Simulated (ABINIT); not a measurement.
## A GW chain in ABINIT: In2S3 (R-3c)

Wanted: ground state, empty states, screening and self-energy for In2S3 (R-3c).

Main program and level: ABINIT 10.8.3; PBEsol and many-body steps on it, plane waves.

This is a report of a sequence of runs, with most program output left out.

### 1. Set-up

It takes space group R-3c (No. 167, trigonal). The conventional cell has a = 6.561 Å, b = 6.561 Å, c = 17.570 Å, α = 90.00°, β = 90.00°, γ = 120.00°. Nearest to In lie 6 S at 2.51 to 2.75 Å. Nearest to S lie 4 In at 2.51 to 2.75 Å. Farther neighbours and most contacts between anions are not listed.

The cell and positions come from the Crystallography Open Database and are kept as given unless a step says otherwise.

### 2. Ground state

This step: ABINIT 10.8.3; DFT, PBEsol, plane waves, norm-conserving pseudopotentials.

The ground-state density comes first.

run.abi

```
acell 3*1.0 Angstrom
rprim 
  3.280500000020 1.893997558088 5.856666666700
  -3.280500000020 1.893997558088 5.856666666700
  0.000000000000 -3.787995116177 5.856666666700
ntypat 2
znucl 49 16
natom 10
typat 1 1 1 1 2 2 2 2 2 2
xred 
  0.355000000000 0.355000000000 0.355000000000
  0.145000000000 0.145000000000 0.145000000000
  0.645000000000 0.645000000000 0.645000000000
  0.855000000000 0.855000000000 0.855000000000
  0.560000000000 0.940000000000 0.250000000000
  0.250000000000 0.560000000000 0.940000000000
  0.940000000000 0.250000000000 0.560000000000
  0.440000000000 0.060000000000 0.750000000000
  0.750000000000 0.440000000000 0.060000000000
  0.060000000000 0.750000000000 0.440000000000
pp_dirpath "pseudos"
pseudos "In.upf, S.upf"
ecut 33
ngkpt 4 4 4
nshiftk 1
shiftk 0 0 0
kptopt 1
chksymbreak 0
nband 69
occopt 1
tolvrs 1e-10
nstep 60
prtwf 0
optforces 0
optstress 0
indata_prefix "in"
outdata_prefix "out"
tmpdata_prefix "tmp"
```

Command:

```console
> OMP_NUM_THREADS=1 mpirun -n 8 abinit run.abi > log
```

It took 90 s on 8 MPI ranks of AMD EPYC 9R45, shared host; peak memory 1.6 GiB.

Numbers from this step:

```
total energy               : -23495.2234 eV
gap                        : 0.4814 eV
k of the valence top       : 0.25, 0, 0
k of the conduction bottom : 0, 0, 0
least direct gap           : 0.6974 eV
```

The gap is indirect, with the least direct gap 0.22 eV higher.

### 3. Bands along the symmetry lines

The cheap functional maps the bands first; the places of the edges decide which points the dearer methods must see.

run.abi, as its differences from that of step 2:

```diff
@@ -23,14 +23,45 @@
 ecut 33
-ngkpt 4 4 4
-nshiftk 1
-shiftk 0 0 0
-kptopt 1
-chksymbreak 0
-nband 69
-occopt 1
-tolvrs 1e-10
-nstep 60
+iscf -2
+irdden 1
+kptopt 0
+nkpt 31
+kpt 
+  0.00000000 0.00000000 0.00000000
+  0.12500000 0.12500000 0.12500000
+  0.25000000 0.25000000 0.25000000
+  0.37500000 0.37500000 0.37500000
+  0.50000000 0.50000000 0.50000000
+  0.56590297 0.43409703 0.50000000
+  0.63180593 0.36819407 0.50000000
+  0.69770889 0.30229111 0.50000000
+  0.76361186 0.23638814 0.50000000
+  0.50000000 -0.23638814 0.23638814
+  0.50000000 -0.17729111 0.17729111
+  0.50000000 -0.11819407 0.11819407
+  0.50000000 -0.05909703 0.05909703
+  0.50000000 0.00000000 0.00000000
+  0.37500000 0.00000000 0.00000000
+  0.25000000 0.00000000 0.00000000
+  0.12500000 0.00000000 0.00000000
+  0.00000000 0.00000000 0.00000000
+  0.09204852 -0.09204852 0.00000000
+  0.18409703 -0.18409703 0.00000000
+  0.27614555 -0.27614555 0.00000000
+  0.36819407 -0.36819407 0.00000000
+  0.63180593 0.00000000 0.36819407
+  0.59885445 0.00000000 0.40114555
+  0.56590297 0.00000000 0.43409703
+  0.53295148 0.00000000 0.46704852
+  0.50000000 0.00000000 0.50000000
+  0.37500000 0.00000000 0.37500000
+  0.25000000 0.00000000 0.25000000
+  0.12500000 0.00000000 0.12500000
+  0.00000000 0.00000000 0.00000000
+istwfk *1
+nband 67
+nbdbuf 2
+tolwfr 1e-08
+nstep 40
 prtwf 0
-optforces 0
-optstress 0
+prtvol 0
 indata_prefix "in"
```

The job ended after 90 s (8 MPI ranks; peak memory 1.3 GiB; 12 min of CPU time).

This step gave:

```yaml
gap: 0.4618 eV
k_of_the_valence_top: 0.1841, -0.1841, 0
k_of_the_conduction_bottom: 0, 0, 0
least_direct_gap: 0.6974 eV
```

The gap is 0.462 eV, −0.020 eV from the run before at this level.

The electronic bands at the labelled points (eV, zero at the top of the highest filled band):

```csv
point,band 57,band 58,band 59,band 60,band 61,band 62,band 63,band 64
Γ,-0.35,-0.34,-0.24,-0.24,0.46,2.23,3.12,4.85
halfway,-0.40,-0.40,-0.23,-0.23,1.61,2.29,2.95,4.48
T,-0.33,-0.33,-0.33,-0.33,2.03,2.03,3.50,3.50
halfway,-0.82,-0.82,-0.46,-0.46,2.33,2.33,3.67,3.67
H2,-0.60,-0.60,-0.37,-0.37,2.41,2.41,3.07,3.07
jump to H0,-0.60,-0.60,-0.37,-0.37,2.41,2.41,3.07,3.07
halfway,-0.57,-0.57,-0.26,-0.26,2.23,2.23,2.96,2.96
L,-0.97,-0.97,-0.16,-0.16,2.24,2.24,3.13,3.13
halfway,-0.57,-0.56,-0.20,-0.02,1.97,2.20,3.29,4.17
Γ,-0.35,-0.34,-0.24,-0.24,0.46,2.23,3.12,4.85
halfway,-0.62,-0.22,-0.19,0.00,2.14,2.27,3.36,3.66
S0,-0.62,-0.52,-0.48,-0.20,2.27,2.50,2.74,3.11
jump to S2,-0.62,-0.52,-0.48,-0.20,2.27,2.50,2.74,3.11
halfway,-0.83,-0.62,-0.28,-0.19,2.56,2.67,3.03,3.03
F,-0.92,-0.65,-0.21,-0.18,2.58,2.87,2.89,3.41
halfway,-0.61,-0.55,-0.32,-0.20,2.01,2.49,3.40,4.09
Γ,-0.35,-0.34,-0.24,-0.24,0.46,2.23,3.12,4.85
```

### 4. Empty states on the mesh, 2×2×2 mesh, 203 bands

The sums over transitions need many empty states on a uniform mesh; this step solves for them.

run.abi

```
acell 3*1.0 Angstrom
rprim 
  3.280500000020 1.893997558088 5.856666666700
  -3.280500000020 1.893997558088 5.856666666700
  0.000000000000 -3.787995116177 5.856666666700
ntypat 2
znucl 49 16
natom 10
typat 1 1 1 1 2 2 2 2 2 2
xred 
  0.355000000000 0.355000000000 0.355000000000
  0.145000000000 0.145000000000 0.145000000000
  0.645000000000 0.645000000000 0.645000000000
  0.855000000000 0.855000000000 0.855000000000
  0.560000000000 0.940000000000 0.250000000000
  0.250000000000 0.560000000000 0.940000000000
  0.940000000000 0.250000000000 0.560000000000
  0.440000000000 0.060000000000 0.750000000000
  0.750000000000 0.440000000000 0.060000000000
  0.060000000000 0.750000000000 0.440000000000
pp_dirpath "pseudos"
pseudos "In.upf, S.upf"
ecut 33
ngkpt 2 2 2
nshiftk 1
shiftk 0 0 0
kptopt 1
chksymbreak 0
iscf -2
irdden 1
istwfk *1
nband 203
nbdbuf 18
tolwfr 1e-09
nstep 60
prtvol 0
indata_prefix "in"
outdata_prefix "out"
tmpdata_prefix "tmp"
```

It took 1.7 min on 8 MPI ranks; peak memory 1 GiB; 13 min of CPU time.

Numbers from this step:

```yaml
gap: 0.6218 eV
k_of_the_valence_top: 0.5, 0, 0
k_of_the_conduction_bottom: 0, 0, 0
least_direct_gap: 0.6974 eV
k_points_computed: 4
lowest_point_of_the_top_converged_band_above_the_valence_top: 33.75 eV
```

On this mesh the gap is 0.622 eV. The earlier step found 0.481 eV, so this mesh misses an edge.

### 5. Screening, 2×2×2 mesh, 185 bands, screening to 87.1 eV

The RPA dielectric matrix is built and inverted for each q.

This step: RPA screening on PBEsol, plane waves, norm-conserving pseudopotentials.

run.abi, as its differences from that of step 4:

```diff
@@ -28,10 +28,11 @@
 chksymbreak 0
-iscf -2
-irdden 1
 istwfk *1
-nband 203
-nbdbuf 18
-tolwfr 1e-09
-nstep 60
-prtvol 0
+occopt 1
+irdwfk 1
+optdriver 3
+nband 185
+ecuteps 3.2
+inclvkb 2
+awtr 1
+symchi 1
 indata_prefix "in"
```

The job ended after 68 s (8 MPI ranks; peak memory 6.4 GiB; 9.1 min of CPU time).

This step gave:

```
ε∞ with local fields, on this mesh, along the program's q direction : 41.32
the same without local fields                                       : 43.56
plasma frequency                                                    : 27.53 eV
plane waves in the screening matrix                                 : 405
```

Local fields lower ε∞ by 5 %. On a Γ-centred mesh this coarse the value itself is usually too large, while a short band sum pulls it down.

### 6. Self-energy, 2×2×2 mesh, 185 bands, screening to 87.1 eV

The self-energy is evaluated for the states that the input lists, and the levels follow from it, in one-shot runs by the linearised quasiparticle equation.

This step: G0W0 on PBEsol, plane waves, norm-conserving pseudopotentials.

run.abi, as its differences from that of step 5:

```diff
@@ -31,8 +31,17 @@
 irdwfk 1
-optdriver 3
+optdriver 4
 nband 185
+gwcalctyp 0
+ecutsigx 33
+symsigma 1
+nkptgw 2
+kptgw 
+  0.5000000000 0.0000000000 0.0000000000
+  0.0000000000 0.0000000000 0.0000000000
+bdgw 
+  59 62
+  59 62
 ecuteps 3.2
-inclvkb 2
-awtr 1
-symchi 1
+irdscr 1
+ppmodel 1
 indata_prefix "in"
```

Wall time 9.9 s (8 MPI ranks); peak memory 3.4 GiB; 77 s of CPU time.

Numbers from this step:

| Property | Result |
| --- | --- |
| G0W0 gap on the points computed | 1.633 eV |
| starting gap on the mesh | 0.6218 eV |
| k of the valence top | 0.5, 0, 0 |
| k of the conduction bottom | 0, 0, 0 |
| Z at the valence top | 0.774 |
| Z at the conduction bottom | 0.804 |
| least direct G0W0 gap on the computed points | 1.720 eV |

The gap on the mesh goes from 0.62 eV to 1.63 eV, a correction of +1.01 eV. The start differs from the 0.48 eV found before because the two sample other k points.

Limits: finite bands, cutoff and mesh; no spin-orbit coupling; coarse k mesh. v1 is the top filled band, c1 the lowest empty one. Levels before and after the correction, in eV, zero at the valence-band top of each column:

```csv
,conduction bottom,valence top
Kohn-Sham,0.62,0.00
G0W0,1.63,0.00
```

```csv
,level,energy (eV)
Kohn-Sham,(0.5 0 0) v2-v1,0.000
Kohn-Sham,(0.5 0 0) c1-c2,2.403
Kohn-Sham,Γ v2-v1,-0.076
Kohn-Sham,Γ c1,0.622
Kohn-Sham,Γ c2,2.390
G0W0,(0.5 0 0) v2-v1,0.000
G0W0,(0.5 0 0) c1-c2,3.222
G0W0,Γ v2-v1,-0.087
G0W0,Γ c1,1.633
G0W0,Γ c2,3.166
```

### 7. Where the time went

Times are wall times on 8 MPI ranks of AMD EPYC 9R45, shared host, good to a factor of about two.

```csv
step,time,share,memory (GiB)
ground state,90 s,25 %,1.6
bands along the symmetry lines,90 s,25 %,1.3
empty states on the mesh,1.7 min,28 %,1.0
screening,68 s,19 %,6.4
self-energy,9.9 s,3 %,3.4
```

### 8. Results

- PBEsol gap: 0.46 eV, indirect
- G0W0 gap on the mesh: 1.63 eV
- G0W0 gap over the zone (rigid shift): 1.47 eV
- GW settings: 2×2×2 mesh, 185 bands, screening to 87.1 eV, Godby-Needs plasmon pole
- known limits: not at the basis limit; mesh may overstate the screening; no spin-orbit coupling; coarse k mesh

**Reading.** G0W0 moves the gap on the mesh from 0.62 eV to 1.63 eV (+1.01 eV), with Z of 0.77 and 0.80 at the edges. The mesh misses the band edges by 0.16 eV in all; a rigid shift gives 1.47 eV for the zone. Local fields lower the RPA ε∞ on this mesh from 43.56 to 41.32; a Γ-centred mesh this coarse tends to raise both, most where the direct gap is narrow, while a short band sum lowers them. Only 2 of the mesh's irreducible points were corrected, so a valley elsewhere could overtake. Bands and cutoff are finite, so the gap is not at the basis limit. The miss can reach some tenths of an eV and take either sign; the mesh is an error of its own. In the G0W0 run levels were corrected at 2 k points alone, so a gap called «on the mesh» is the least over those, and an edge elsewhere would be missed. A denser mesh or path gives a starting gap of 0.46 eV: the GW mesh misses a band edge, so its gaps are not the fundamental one. The 2×2×2 mesh is coarse for this cell, which bears on the long-range parts of exchange and screening. The RPA ε∞ on this mesh reaches over 25; with a narrow direct gap a coarse mesh can overstate it, and the correction is then too small. The many-body steps are scalar-relativistic: spin-orbit coupling is not in them.

[Paths, hosts, dates, memory and timing lines, banners, echoed tables and standing remarks are left out of the program output.]

[Logs are printed without paths, hosts, clocks, repeated set-up lines and the standing remarks that a program may print on its own settings, such as how far it seeks lower states.]

[Runs of the session that timed out or met a known fault of the program may be left out.]

[Hosts, paths, dates, database ids (printed as entryN), source tags and the programs' standing remarks are cut or masked in the printed files.]

[G0W0 gaps are taken among the corrected bands and points alone; a level outside them can change the order at an edge.]

[Where the unnamed code stands beside ABINIT at settings called matched, ABINIT's density can come from a denser mesh and the files from another edition; pairs whose starting gaps differed by over 0.03 eV were left out, so agreement reads better than it is.]
